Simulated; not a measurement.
# Sr_B (0) in a 54-atom cell of BP (F-43m)

Wanted: the geometry of Sr_B at charge 0 in BP (F-43m), and the states that it brings. We take a cell of 54 host atoms with 1 B taken out and 1 Sr put in.

Program: an electronic-structure code. Level of theory: plane-wave PAW DFT, r2SCAN; relaxation and single points of a defect supercell. Results are calculated unless marked as measured.

### Step 1. The starting structure

The cell holds 54 atoms: 26 B, 27 P and 1 Sr. Its edges and angles: a = 9.623 Å, b = 9.623 Å, c = 9.623 Å, α = 60.0°, β = 60.0°, γ = 60.0°. It derives from BP (space group F-43m). Nearest the centre at fractional (0.667, 0.333, 0.667): Sr47 at 0.00 Å, P22 at 1.96 Å, P40 at 1.96 Å, P24 at 1.96 Å, P28 at 1.96 Å, B41 at 3.21 Å, B35 at 3.21 Å, B29 at 3.21 Å.

As a file:

```xyz
54
Lattice="0.0000 6.8046 6.8046 6.8046 0.0000 6.8046 6.8046 6.8046 0.0000" Properties=species:S:1:pos:R:3 pbc="T T T"
B     0.0000    0.0000    0.0000
P     3.4023    3.4023    3.4023
B     2.2682    2.2682    0.0000
P     5.6705    5.6705    3.4023
B     4.5364    4.5364    0.0000
P     7.9386    7.9386    3.4023
B     2.2682    0.0000    2.2682
P     5.6705    3.4023    5.6705
B     4.5364    2.2682    2.2682
P     7.9386    5.6705    5.6705
B     6.8046    4.5364    2.2682
P    10.2068    7.9386    5.6705
B     4.5364    0.0000    4.5364
P     7.9386    3.4023    7.9386
B     6.8046    2.2682    4.5364
P    10.2068    5.6705    7.9386
B     9.0727    4.5364    4.5364
P    12.4750    7.9386    7.9386
B     0.0000    2.2682    2.2682
P     3.4023    5.6705    5.6705
B     2.2682    4.5364    2.2682
P     5.6705    7.9386    5.6705
B     4.5364    6.8046    2.2682
P     7.9386   10.2068    5.6705
B     2.2682    2.2682    4.5364
P     5.6705    5.6705    7.9386
B     4.5364    4.5364    4.5364
P     7.9386    7.9386    7.9386
B     6.8046    6.8046    4.5364
P    10.2068   10.2068    7.9386
B     4.5364    2.2682    6.8046
P     7.9386    5.6705   10.2068
B     6.8046    4.5364    6.8046
P    10.2068    7.9386   10.2068
B     9.0727    6.8046    6.8046
P    12.4750   10.2068   10.2068
B     0.0000    4.5364    4.5364
P     3.4023    7.9386    7.9386
B     2.2682    6.8046    4.5364
P     5.6705   10.2068    7.9386
B     4.5364    9.0727    4.5364
P     7.9386   12.4750    7.9386
B     2.2682    4.5364    6.8046
P     5.6705    7.9386   10.2068
B     4.5364    6.8046    6.8046
P     7.9386   10.2068   10.2068
Sr    6.8046    9.0727    6.8046
P    10.2068   12.4750   10.2068
B     4.5364    4.5364    9.0727
P     7.9386    7.9386   12.4750
B     6.8046    6.8046    9.0727
P    10.2068   10.2068   12.4750
B     9.0727    9.0727    9.0727
P    12.4750   12.4750   12.4750
```

Screening for the image-charge correction: ε∞ = 9.31, ε0 = 9.42, computed on the host (DFPT, PBEsol, on the r2SCAN cell), and a cell off the functional's own equilibrium shifts the ionic part.

The cell's shortest repeat is 9.6 Å.

The run is spin-polarised, with the moment locked to 1 μB.

### Step 2. Relaxation, r2SCAN

Random displacements of about 0.05 Å break the site symmetry at the start, so that the relaxation can reach a distorted minimum if there is one. Forces are taken on a 2×2×2 shifted mesh. The electron count is odd, so at least one spin is unpaired; this run locks the moment at 1 μB.

Input file q0_M1.relax/input.yaml:

```yaml
crystal:
  lattice:
    - [0.0, 2.26818541, 2.26818541]
    - [2.26818541, 0.0, 2.26818541]
    - [2.26818541, 2.26818541, 0.0]
  atoms:
    - { symbol: B, position: [0.0, 0.0, 0.0] }
    - { symbol: P, position: [0.75, 0.75, 0.75] }
  supercell: [3, 3, 3]
  defects: [{ substitution: { at: 46, symbol: Sr } }]
basis:
  ecutwfc: 500
  xc_grid: 2
hamiltonian:
  xc: r2scan
  pseudopotentials: { kind: paw, paw: { folder: soft_1 } }
kpoints:
  mp_grid: { grid: [2, 2, 2], shift: [0.5, 0.5, 0.5] }
magnetization:
  spin_polarized: true
  initial_magnetization: 1
  spin_locking: { lock_magnetization: hard }
scf:
  occupations: { method: fixed }
  max_iter: 100
output:
  forces: true
  charged_corrections: { epsilon: 9.31, static_epsilon: 9.42 }
relax:
  f_tol: 0.02
  max_steps: 80
  random_displacement: { amplitude: 0.05, seed: 3001 }
checkpoint:
  write: "../q0_M1.relax.run"
  compress: false
  write_wavefunctions: true
  write_every: 100000
```

Launch:

```sh
dft run input.yaml --threads 4 --pin off --max-ram 7536MiB --backend cpu --events-out ev --progress --plain --runs-dir out
```

Numbers of over 12 decimals in the logs are rounded to 6 here.

The program printed:

```text
[... repeated set-up lines and file paths are left out, and long positions are rounded to six places ...]
Warning: This run holds its total moment fixed (magnetization.spin_locking.lock_magnetization: hard) and mixes its density by anderson or broyden (scf.mixing.algorithm, typed or taken by auto). [...]
Engine: dft, aarch64-unknown-linux-gnu
Pseudopotentials: kind: paw
Pseudopotential: B, paw, valence charge 3, recommended cutoff 500 eV (meta_gga), soft_1/B.paw
Pseudopotential: P, paw, valence charge 5, recommended cutoff 500 eV (meta_gga), soft_1/P.paw
Pseudopotential: Sr, paw, valence charge 10, recommended cutoff 500 eV (meta_gga), soft_1/Sr.paw
Functional definition: r2SCAN
  parameter k0 = 0.174
  parameter k1 = 0.065
  parameter a1 = 4.9479
  exchange = r2scan_x(k0 = k0, k1 = k1, a1 = a1)
  correlation = r2scan_c
Crystal: 54 atoms, lattice volume = 630.129 Å³
Basis set: ecut = 500 eV, 16049 PW (Γ), exchange–correlation on 144×144×144 points (8 copies of the dense FFT grid, shifted against one another)
Bands: 166, of which v1, the nominal top of the filled ones, is band 112 counted from 1 (111 counted from 0)
Symmetry: 1 space group operations
k-points: 4 of 8 (time reversal used)
Non-local potential: B, projectors of the file, l = 0: 2, l = 1: 2, l = 2: 1
Non-local potential: P, projectors of the file, l = 0: 2, l = 1: 2, l = 2: 1
Non-local potential: Sr, projectors of the file, l = 0: 3, l = 1: 2, l = 2: 2
PAW form: soft (Blöchl's): semilocal exchange-correlation on the pseudo side does not see the compensation charge
PAW frozen core: B, regenerated for the run's functional (the file was generated under x = pbe(κ = 0.804, μ = 0.219515), c = pbe(β = 0.066725))
PAW frozen core: P, regenerated for the run's functional (the file was generated under x = pbe(κ = 0.804, μ = 0.219515), c = pbe(β = 0.066725))
PAW frozen core: Sr, regenerated for the run's functional (the file was generated under x = pbe(κ = 0.804, μ = 0.219515), c = pbe(β = 0.066725))
PAW one-centre angular grid: B, 302 points (default); XC on 223 of its mesh's 2233 points in the sphere
PAW one-centre angular grid: P, 302 points (default); XC on 160 Gauss nodes
PAW one-centre angular grid: Sr, 302 points (default); XC on 160 Gauss nodes
Initial density: superposition of atomic densities (chi_scale 0.1, normalization cell, long waves kept (reshape's long-wave potential 0.11 eV rms))
Starting moments: Σ|m| = 1 μB on 54 of 54 sites
Initial wavefunctions: pseudopotential atomic-orbital guess
Functional: x = r2scan, c = r2scan; τ floored in thin density (d = 2e-4 eV/Å³)
SCF iter   1: F=—  HF=-28145.046637 eV  |F-HF|=—  |Δ(HF+E_count)|=         —  Δρ=4.66e-2 (↑4.66e-2 ↓4.53e-2)  dr2=1.31e2  dr2_τ=1.93e0  dr2_m=1.37e-2  M=1.000 μB ∫|m|=1.000 μB  β_m=1.20  ethr=3.10e-3  ⟨swp⟩=7.2  Hψ=6022  notcnv=0  defer=416
preconditioner: auto → Resta (q_TF=auto, 2.295 Å⁻¹)  ε∞=4.6  [insulator: Δε(μ)=0.030 eV  Ē_g=11.392 eV  n_scr=136 (ndim 8)  ℏωp=21.7 eV  f_vac=0.000  ε∞_Penn≈4.6]
spin=Collinear: Resta preconditioning applied to the charge; magnetization (m = ρ↑ − ρ↓) channel mixes plain (no charge-response kernel on spin).
SCF iter   2: F=—  HF=-28128.372322 eV  |F-HF|=—  |Δ(HF+E_count)|=    1.67e1  Δρ=3.04e-2 (↑3.04e-2 ↓3.01e-2)  dr2=2.87e1  dr2_τ=2.46e-1  dr2_m=1.84e-2  M=1.000 μB ∫|m|=1.030 μB  β_m=1.20  ethr=3.10e-3  ⟨swp⟩=5.0  Hψ=2502  notcnv=0  defer=416  κ⁻¹=1.0e0(r=1)
SCF iter   3: F=—  HF=-28125.559493 eV  |F-HF|=—  |Δ(HF+E_count)|=    2.81e0  Δρ=1.78e-2 (↑1.76e-2 ↓1.78e-2)  dr2=7.77e0  dr2_τ=2.84e-2  dr2_m=1.21e-2  M=1.000 μB ∫|m|=1.170 μB  β_m=1.20  ethr=3.10e-3  ⟨swp⟩=4.1  Hψ=1975  notcnv=0  defer=420  κ⁻¹=5.0e-2(r=2)
SCF iter   4: F=—  HF=-28124.809266 eV  |F-HF|=—  |Δ(HF+E_count)|=   7.50e-1  Δρ=7.21e-3 (↑7.21e-3 ↓6.70e-3)  dr2=1.25e0  dr2_τ=5.63e-3  dr2_m=8.60e-3  M=1.000 μB ∫|m|=1.210 μB  β_m=1.20  ethr=3.10e-3  ⟨swp⟩=3.4  Hψ=2199  notcnv=0  defer=417  κ⁻¹=8.4e-3(r=3)
SCF iter   5: F=—  HF=-28124.763569 eV  |F-HF|=—  |Δ(HF+E_count)|=   4.57e-2  Δρ=2.86e-3 (↑2.81e-3 ↓2.86e-3)  dr2=2.24e-1  dr2_τ=9.32e-4  dr2_m=9.49e-4  M=1.000 μB ∫|m|=1.146 μB  β_m=1.20  ethr=5.62e-4  ⟨swp⟩=4.2  Hψ=1870  notcnv=0  defer=420  κ⁻¹=1.6e-3(r=4)
SCF iter   6: F=—  HF=-28124.767362 eV  |F-HF|=—  |Δ(HF+E_count)|=   3.79e-3  Δρ=1.16e-3 (↑1.10e-3 ↓1.16e-3)  dr2=3.71e-2  dr2_τ=2.94e-4  dr2_m=2.35e-4  M=1.000 μB ∫|m|=1.126 μB  β_m=1.20  ethr=1.01e-4  ⟨swp⟩=3.4  Hψ=1974  notcnv=0  defer=420  κ⁻¹=3.4e-4(r=5)
SCF iter   7: F=—  HF=-28124.771025 eV  |F-HF|=—  |Δ(HF+E_count)|=   3.66e-3  Δρ=5.79e-4 (↑5.79e-4 ↓5.29e-4)  dr2=5.39e-3  dr2_τ=1.12e-4  dr2_m=7.30e-5  M=1.000 μB ∫|m|=1.126 μB  β_m=1.20  ethr=1.66e-5  ⟨swp⟩=3.1  Hψ=1967  notcnv=0  defer=420  κ⁻¹=5.4e-5(r=6)
SCF iter   8: F=—  HF=-28124.772230 eV  |F-HF|=—  |Δ(HF+E_count)|=   1.20e-3  Δρ=3.24e-4 (↑3.24e-4 ↓3.15e-4)  dr2=1.44e-3  dr2_τ=3.60e-5  dr2_m=1.85e-5  M=1.000 μB ∫|m|=1.127 μB  β_m=1.20  ethr=2.42e-6  ⟨swp⟩=2.8  Hψ=2051  notcnv=0  defer=420  κ⁻¹=9.8e-6(r=7)
SCF iter   9: F=—  HF=-28124.772957 eV  |F-HF|=—  |Δ(HF+E_count)|=   7.26e-4  Δρ=1.48e-4 (↑1.39e-4 ↓1.48e-4)  dr2=2.59e-4  dr2_τ=5.13e-6  dr2_m=3.80e-6  M=1.000 μB ∫|m|=1.127 μB  β_m=1.20  ethr=6.44e-7  ⟨swp⟩=2.2  Hψ=2010  notcnv=0  defer=420  κ⁻¹=1.7e-6(r=8)
SCF iter  10: F=—  HF=-28124.773097 eV  |F-HF|=—  |Δ(HF+E_count)|=   1.41e-4  Δρ=6.95e-5 (↑6.95e-5 ↓6.25e-5)  dr2=6.29e-5  dr2_τ=8.07e-7  dr2_m=7.65e-7  M=1.000 μB ∫|m|=1.127 μB  β_m=1.20  ethr=1.16e-7  ⟨swp⟩=2.9  Hψ=1850  notcnv=0  defer=420  κ⁻¹=2.7e-6(r=8)
SCF iter  11: F=—  HF=-28124.773120 eV  |F-HF|=—  |Δ(HF+E_count)|=   2.25e-5  Δρ=1.98e-5 (↑1.98e-5 ↓1.75e-5)  dr2=5.77e-6  dr2_τ=7.40e-8  dr2_m=5.29e-7  M=1.000 μB ∫|m|=1.128 μB  β_m=1.20  ethr=4.48e-9  ⟨swp⟩=4.0  Hψ=5007  notcnv=0  κ⁻¹=1.0e-6(r=8)
SCF iter  12: F=—  HF=-28124.773123 eV  |F-HF|=—  |Δ(HF+E_count)|=   3.23e-6  Δρ=1.07e-5 (↑8.27e-6 ↓1.07e-5)  dr2=2.10e-6  dr2_τ=2.25e-8  dr2_m=7.64e-8  M=1.000 μB ∫|m|=1.127 μB  β_m=1.20  ethr=2.59e-9  ⟨swp⟩=5.0  Hψ=4071  notcnv=0  κ⁻¹=1.6e-6(r=8)
SCF iter  13: F=-28124.773123 eV  HF=-28124.773123 eV  |F-HF|=9.23e-8  |Δ(HF+E_count)|=   1.28e-8  Δρ=4.47e-6 (↑4.47e-6 ↓4.19e-6)  dr2=3.23e-7  dr2_τ=6.35e-9  dr2_m=1.80e-8  M=1.000 μB ∫|m|=1.127 μB  ethr=9.41e-10  ⟨swp⟩=4.4  Hψ=4034  notcnv=0
SCF 1 converged in 13 iterations: F = -28124.773123 eV  dr2 = 3.23e-7
  greatest PAW one-centre occupation: 0.991 electrons in one spin orbital (limit 2), on the Sr atom at site 46 (counted from 0), in its partial waves of l = 0
[...]
SCF iter   1: F=—  HF=-28141.390556 eV  |F-HF|=—  |Δ(HF+E_count)|=         —  Δρ=1.35e-4 (↑1.35e-4 ↓1.35e-4)  dr2=6.61e-4  dr2_τ=5.06e-4  dr2_m=3.80e-6  M=1.000 μB ∫|m|=1.117 μB  β_m=1.20  ethr=2.29e-6  ⟨swp⟩=6.0  Hψ=2743  notcnv=0  defer=420
SCF iter   2: F=—  HF=-28141.391340 eV  |F-HF|=—  |Δ(HF+E_count)|=   7.84e-4  Δρ=9.82e-5 (↑9.61e-5 ↓9.82e-5)  dr2=2.80e-4  dr2_τ=8.67e-7  dr2_m=5.24e-7  M=1.000 μB ∫|m|=1.118 μB  β_m=1.20  ethr=2.96e-7  ⟨swp⟩=2.0  Hψ=2284  notcnv=0  defer=420  κ⁻¹=1.0e0(r=1)
SCF iter   3: F=—  HF=-28141.391300 eV  |F-HF|=—  |Δ(HF+E_count)|=   4.05e-5  Δρ=5.34e-5 (↑5.25e-5 ↓5.34e-5)  dr2=6.00e-5  dr2_τ=2.03e-7  dr2_m=5.40e-8  M=1.000 μB ∫|m|=1.118 μB  β_m=1.20  ethr=1.25e-7  ⟨swp⟩=2.0  Hψ=1829  notcnv=0  defer=420  κ⁻¹=1.4e-1(r=2)
SCF iter   4: F=—  HF=-28141.391069 eV  |F-HF|=—  |Δ(HF+E_count)|=   2.31e-4  Δρ=2.48e-5 (↑2.48e-5 ↓2.44e-5)  dr2=1.20e-5  dr2_τ=5.36e-8  dr2_m=4.39e-8  M=1.000 μB ∫|m|=1.119 μB  β_m=1.20  ethr=2.69e-8  ⟨swp⟩=2.0  Hψ=1829  notcnv=0  defer=420  κ⁻¹=5.4e-3(r=3)
SCF iter   5: F=—  HF=-28141.391070 eV  |F-HF|=—  |Δ(HF+E_count)|=   7.77e-7  Δρ=8.34e-6 (↑8.34e-6 ↓8.04e-6)  dr2=1.54e-6  dr2_τ=8.31e-9  dr2_m=1.27e-8  M=1.000 μB ∫|m|=1.119 μB  β_m=1.20  ethr=5.36e-9  ⟨swp⟩=2.0  Hψ=1837  notcnv=0  defer=420  κ⁻¹=4.4e-4(r=4)
SCF iter   6: F=—  HF=-28141.391070 eV  |F-HF|=—  |Δ(HF+E_count)|=   2.21e-7  Δρ=3.41e-6 (↑3.41e-6 ↓3.32e-6)  dr2=2.43e-7  dr2_τ=2.76e-9  dr2_m=3.60e-9  M=1.000 μB ∫|m|=1.118 μB  β_m=1.20  ethr=6.92e-10  ⟨swp⟩=2.4  Hψ=1836  notcnv=0  defer=420  κ⁻¹=1.4e-4(r=5)
SCF iter   7: F=—  HF=-28141.391070 eV  |F-HF|=—  |Δ(HF+E_count)|=   6.34e-8  Δρ=1.88e-6 (↑1.83e-6 ↓1.88e-6)  dr2=7.75e-8  dr2_τ=7.21e-10  dr2_m=1.33e-9  M=1.000 μB ∫|m|=1.118 μB  β_m=1.20  ethr=4.48e-11  ⟨swp⟩=5.0  Hψ=4065  notcnv=0  κ⁻¹=4.6e-5(r=6)
SCF iter   8: F=—  HF=-28141.391070 eV  |F-HF|=—  |Δ(HF+E_count)|=   2.19e-8  Δρ=9.01e-7 (↑9.01e-7 ↓8.73e-7)  dr2=1.30e-8  dr2_τ=1.94e-10  dr2_m=2.69e-10  M=1.000 μB ∫|m|=1.118 μB  β_m=1.20  ethr=3.47e-11  ⟨swp⟩=5.0  Hψ=4042  notcnv=0  κ⁻¹=1.2e-5(r=7)
SCF iter   9: F=-28141.391070 eV  HF=-28141.391070 eV  |F-HF|=1.24e-9  |Δ(HF+E_count)|=   5.63e-9  Δρ=5.14e-7 (↑4.76e-7 ↓5.14e-7)  dr2=3.89e-9  dr2_τ=4.77e-11  dr2_m=8.60e-11  M=1.000 μB ∫|m|=1.118 μB  ethr=5.84e-12  ⟨swp⟩=3.0  Hψ=3132  notcnv=0
SCF 13 converged in 9 iterations: F = -28141.391070 eV  dr2 = 3.89e-9
relax step  13: F+E_penalty+E_count = -28141.39106989 eV  Δ(F+E_penalty+E_count) = -4.130e-4 eV  max|allowed force component| = 1.519e-2 eV/Å  Δτ_max = 0.0081 Å  (9 SCF iters, accepted)
NSCF: frozen V_eff on 4 k-points
the band table was solved once a step of the walk had ended and its energy, with any forces and stress, was formed, with the checks that follow a solve (8139 applications of the Hamiltonian). They found nothing against the state; [...]
iter 1 solved again at ethr=1.75e-12 eV; its pass at ethr=3.10e-3 eV (dr2=3.90e-9 eV) is discarded
SCF iter   1: F=—  HF=-28141.391070 eV  |F-HF|=—  |Δ(HF+E_count)|=         —  Δρ=5.14e-7 (↑4.76e-7 ↓5.14e-7)  dr2=3.89e-9  dr2_τ=4.78e-11  dr2_m=8.60e-11  M=1.000 μB ∫|m|=1.118 μB  β_m=1.20  ethr=1.75e-12  ⟨swp⟩=2.8  Hψ=4577  notcnv=0
SCF iter   2: F=-28141.391070 eV  HF=-28141.391070 eV  |F-HF|=7.60e-10  |Δ(HF+E_count)|=   1.02e-9  Δρ=3.74e-7 (↑3.58e-7 ↓3.74e-7)  dr2=2.22e-9  dr2_τ=2.24e-11  dr2_m=1.13e-11  M=1.000 μB ∫|m|=1.118 μB  ethr=1.75e-12  ⟨swp⟩=2.2  Hψ=2255  notcnv=0
SCF 14 converged in 2 iterations: F = -28141.391070 eV  dr2 = 2.22e-9
NSCF: frozen V_eff on 4 k-points
the band table was solved once a step of the walk had ended and its energy, with any forces and stress, was formed, with the checks that follow a solve (4927 applications of the Hamiltonian). They found nothing against the state; [...]
SCF converged after 2 iterations
Stability not checked: this state was not tested for a lower state beside it, because the mixer in use, unlike msr1, does not test its closes by its own steps (another_mixer; see scf.mixing.algorithm and scf.lower_state_search)
Magnetization: 1.0000 μB (112.0000 up, 111.0000 down)
Absolute magnetization: 1.1215 μB (∫|ρ↑−ρ↓|, with the PAW one-centre terms)
Spin contamination: 0.0071 ħ² per cell (⟨S²⟩ above its minimum at these occupations)
Per-site moments (μB) at R_I (Å): [(0.000889054, 0.808626), (0.00943922, 0.790540), (-0.000397049, 0.806847), [... 51 left out ...]
Free energy (F): -28141.391070 eV
Harris-Foulkes:  -28141.391070 eV  (|F-HF|=7.60e-10)
Internal energy: -28141.391070 eV  (E = F + TS)
E sigma→0 (E₀):  -28141.391070 eV
Fermi energy:    10.228153 (↑ 10.228153, ↓ 10.145546) eV
--- Per-component energies (eV) ---
  E_band       = 512.211766
  E_kinetic    = 3484.853671
  E_local      = -2195.908018  (includes V_loc(G=0)·N_el)
  E_nonlocal   = 1278.673310
  E_hartree    = 606.721394
  E_xc         = -2887.343056
  E_vxc        = -3091.710260  (∫ρ·V_xc dr)
  E_paw        = -20065.928294  (= ΣΔE_a)
  E_vpaw       = -318.655499  (= ΣTr[D̂ρ^β])
  E_aug_tail   = 0.000000  (compensation charges beyond the density's cutoff)
  E_vtau       = 141.515857  (kinetic-family band-sum trace: ∫τ·v_τ [+ j·A + Jᵃ·Aᵃ] dr)
  E_ewald      = -8359.381801
  E_core_change = -3.078275  (= ΣΔE_core)
  E_smearing   = -0.000000  (= −TS)
  E_closure    = -0.000000  (closes the sum)
  Σ components = -28141.391070   (vs F -28141.391070, Δ=0.00e0)
--- Forces (eV/Å), atoms counted from 1 ---
  atom   1  B     -0.00090743    -0.00017525     0.00115275
  atom   2  P      0.00301862    -0.00139047    -0.00123020
  [... 19 atoms left out ...]
  atom  22  P     -0.00398148    -0.00059597    -0.00197861
  [... 1 atom left out ...]
  atom  24  P     -0.00621125     0.00335583    -0.00019799
  atom  25  B     -0.00168893    -0.00291280     0.00456547
  [... 2 atoms left out ...]
  atom  28  P     -0.00344960     0.00647241    -0.00840368
  atom  29  B      0.01122960     0.00241032     0.00363559
  [... 5 atoms left out ...]
  atom  35  B      0.00042579    -0.00086969     0.00298664
  [... 4 atoms left out ...]
  atom  40  P      0.00588652     0.00160761     0.00033118
  atom  41  B     -0.00138012     0.00096536    -0.00226559
  [... 3 atoms left out ...]
  atom  45  B     -0.00276663    -0.00259036     0.00122138
  [... 1 atom left out ...]
  atom  47  Sr     0.01508292    -0.00954697     0.00620780
  [... 7 atoms left out ...]
  max |Σ_I F_I| component: 5.46e-3 eV/Å
--- Band table (eV; the first three rows and the last of 8) ---
  k-point 0 ↑: bands = ["-25.3240", "-7.8614", "-7.4297", "-7.2371", [... 158 left out ...] "16.3131", "16.4060", "16.5629", "16.7661"]
  k-point 1 ↑: bands = ["-25.3240", "-7.8606", "-7.4373", "-7.2467", [... 158 left out ...] "15.9939", "16.0338", "16.0760", "16.1402"]
  [... further k-points left out ...]
--- Relaxed structure (13 steps of the walk, 13 accepted, 0 SCFs on fresh bases) ---
  F+E_penalty+E_count = -28141.39106989 eV   max|allowed force component| = 1.519e-2 eV/Å
  atoms:
    - { symbol: B, position: [-0.001315, 0.004388, 0.000421] }
    - { symbol: P, position: [0.249389, 0.254398, 0.247868] }
    [... 19 atoms left out ...]
    - { symbol: P, position: [0.533472, 0.220450, 0.550654] }
    [... 1 atom left out ...]
    - { symbol: P, position: [0.566692, 0.250977, 0.948996] }
    - { symbol: B, position: [0.326441, 0.339376, 0.004006] }
    [... 2 atoms left out ...]
    - { symbol: P, position: [0.579644, 0.595495, 0.579756] }
    - { symbol: B, position: [0.321123, 0.342455, 0.675346] }
    [... 5 atoms left out ...]
    - { symbol: B, position: [0.334617, 0.667202, 0.667791] }
    [... 4 atoms left out ...]
    - { symbol: P, position: [1.023406, 0.223520, 0.552301] }
    - { symbol: B, position: [0.663073, -0.006609, 0.666716] }
    [... 3 atoms left out ...]
    - { symbol: B, position: [0.663468, 0.338519, 0.328726] }
    [... 1 atom left out ...]
    - { symbol: Sr, position: [0.717826, 0.259418, 0.634447] }
    [... 7 atoms left out ...]
```

Elapsed: 15 min, on 4 threads of Arm Neoverse V2, shared host; peak memory 3.6 GiB; 57 min of CPU time.

Step by step:

```tsv
step	energy less that of the first step (eV)	largest force component (eV/Å)
1	0.0000	9.8070
2	-9.1941	5.9274
3	-13.8797	2.8434
4	-15.6918	1.1564
5	-16.2469	0.4777
6	-16.4871	0.4973
7	-16.5414	0.3414
8	-16.5791	0.2068
9	-16.6095	0.1293
10	-16.6159	0.0896
11	-16.6171	0.0432
12	-16.6175	0.0349
13	-16.6179	0.0152
```

The atoms that moved most (Å, from the sites as typed, ahead of the random displacement, the mean shift of all atoms taken out):

```tsv
atom	dx	dy	dz	length
P22	-0.425	-0.559	-0.547	0.891
P40	-0.393	0.518	0.539	0.845
Sr47	-0.724	0.131	-0.162	0.754
P24	0.225	0.109	-0.113	0.274
B29	0.119	-0.022	-0.028	0.124
B11	0.114	0.028	0.029	0.121
B41	-0.047	-0.022	-0.076	0.092
P28	0.056	-0.047	0.051	0.089
```

The largest force component ends at 0.0152 eV/Å, within the tolerance of 0.02 eV/Å. The energy fell by 16.62 eV, counted from the randomly displaced start.

Neighbours of Sr47 at the end:

```tsv
atom	distance (Å)
P40	2.515
P22	2.517
P24	2.599
P28	2.684
B41	2.705
B5	2.725
B45	2.900
B9	2.916
```

Among the atoms that came to bonding distance: P22–P4 2.45 Å (from 3.21).

(Continued in part 2 of 2.)

[Logs are printed without paths, hosts, clocks, repeated set-up lines and the standing remarks that a program may print on its own settings, such as how far it seeks lower states.]

[Hosts, paths, dates, database ids (printed as entryN), source tags and the programs' standing remarks are cut or masked in the printed files.]

[A defect's name tells the site on which it was built; relaxed atoms can leave that site.]

[For some hosts the program warned that the k-mesh of the response run may be too coarse for force constants and the static dielectric constant; such warnings are not shown here.]
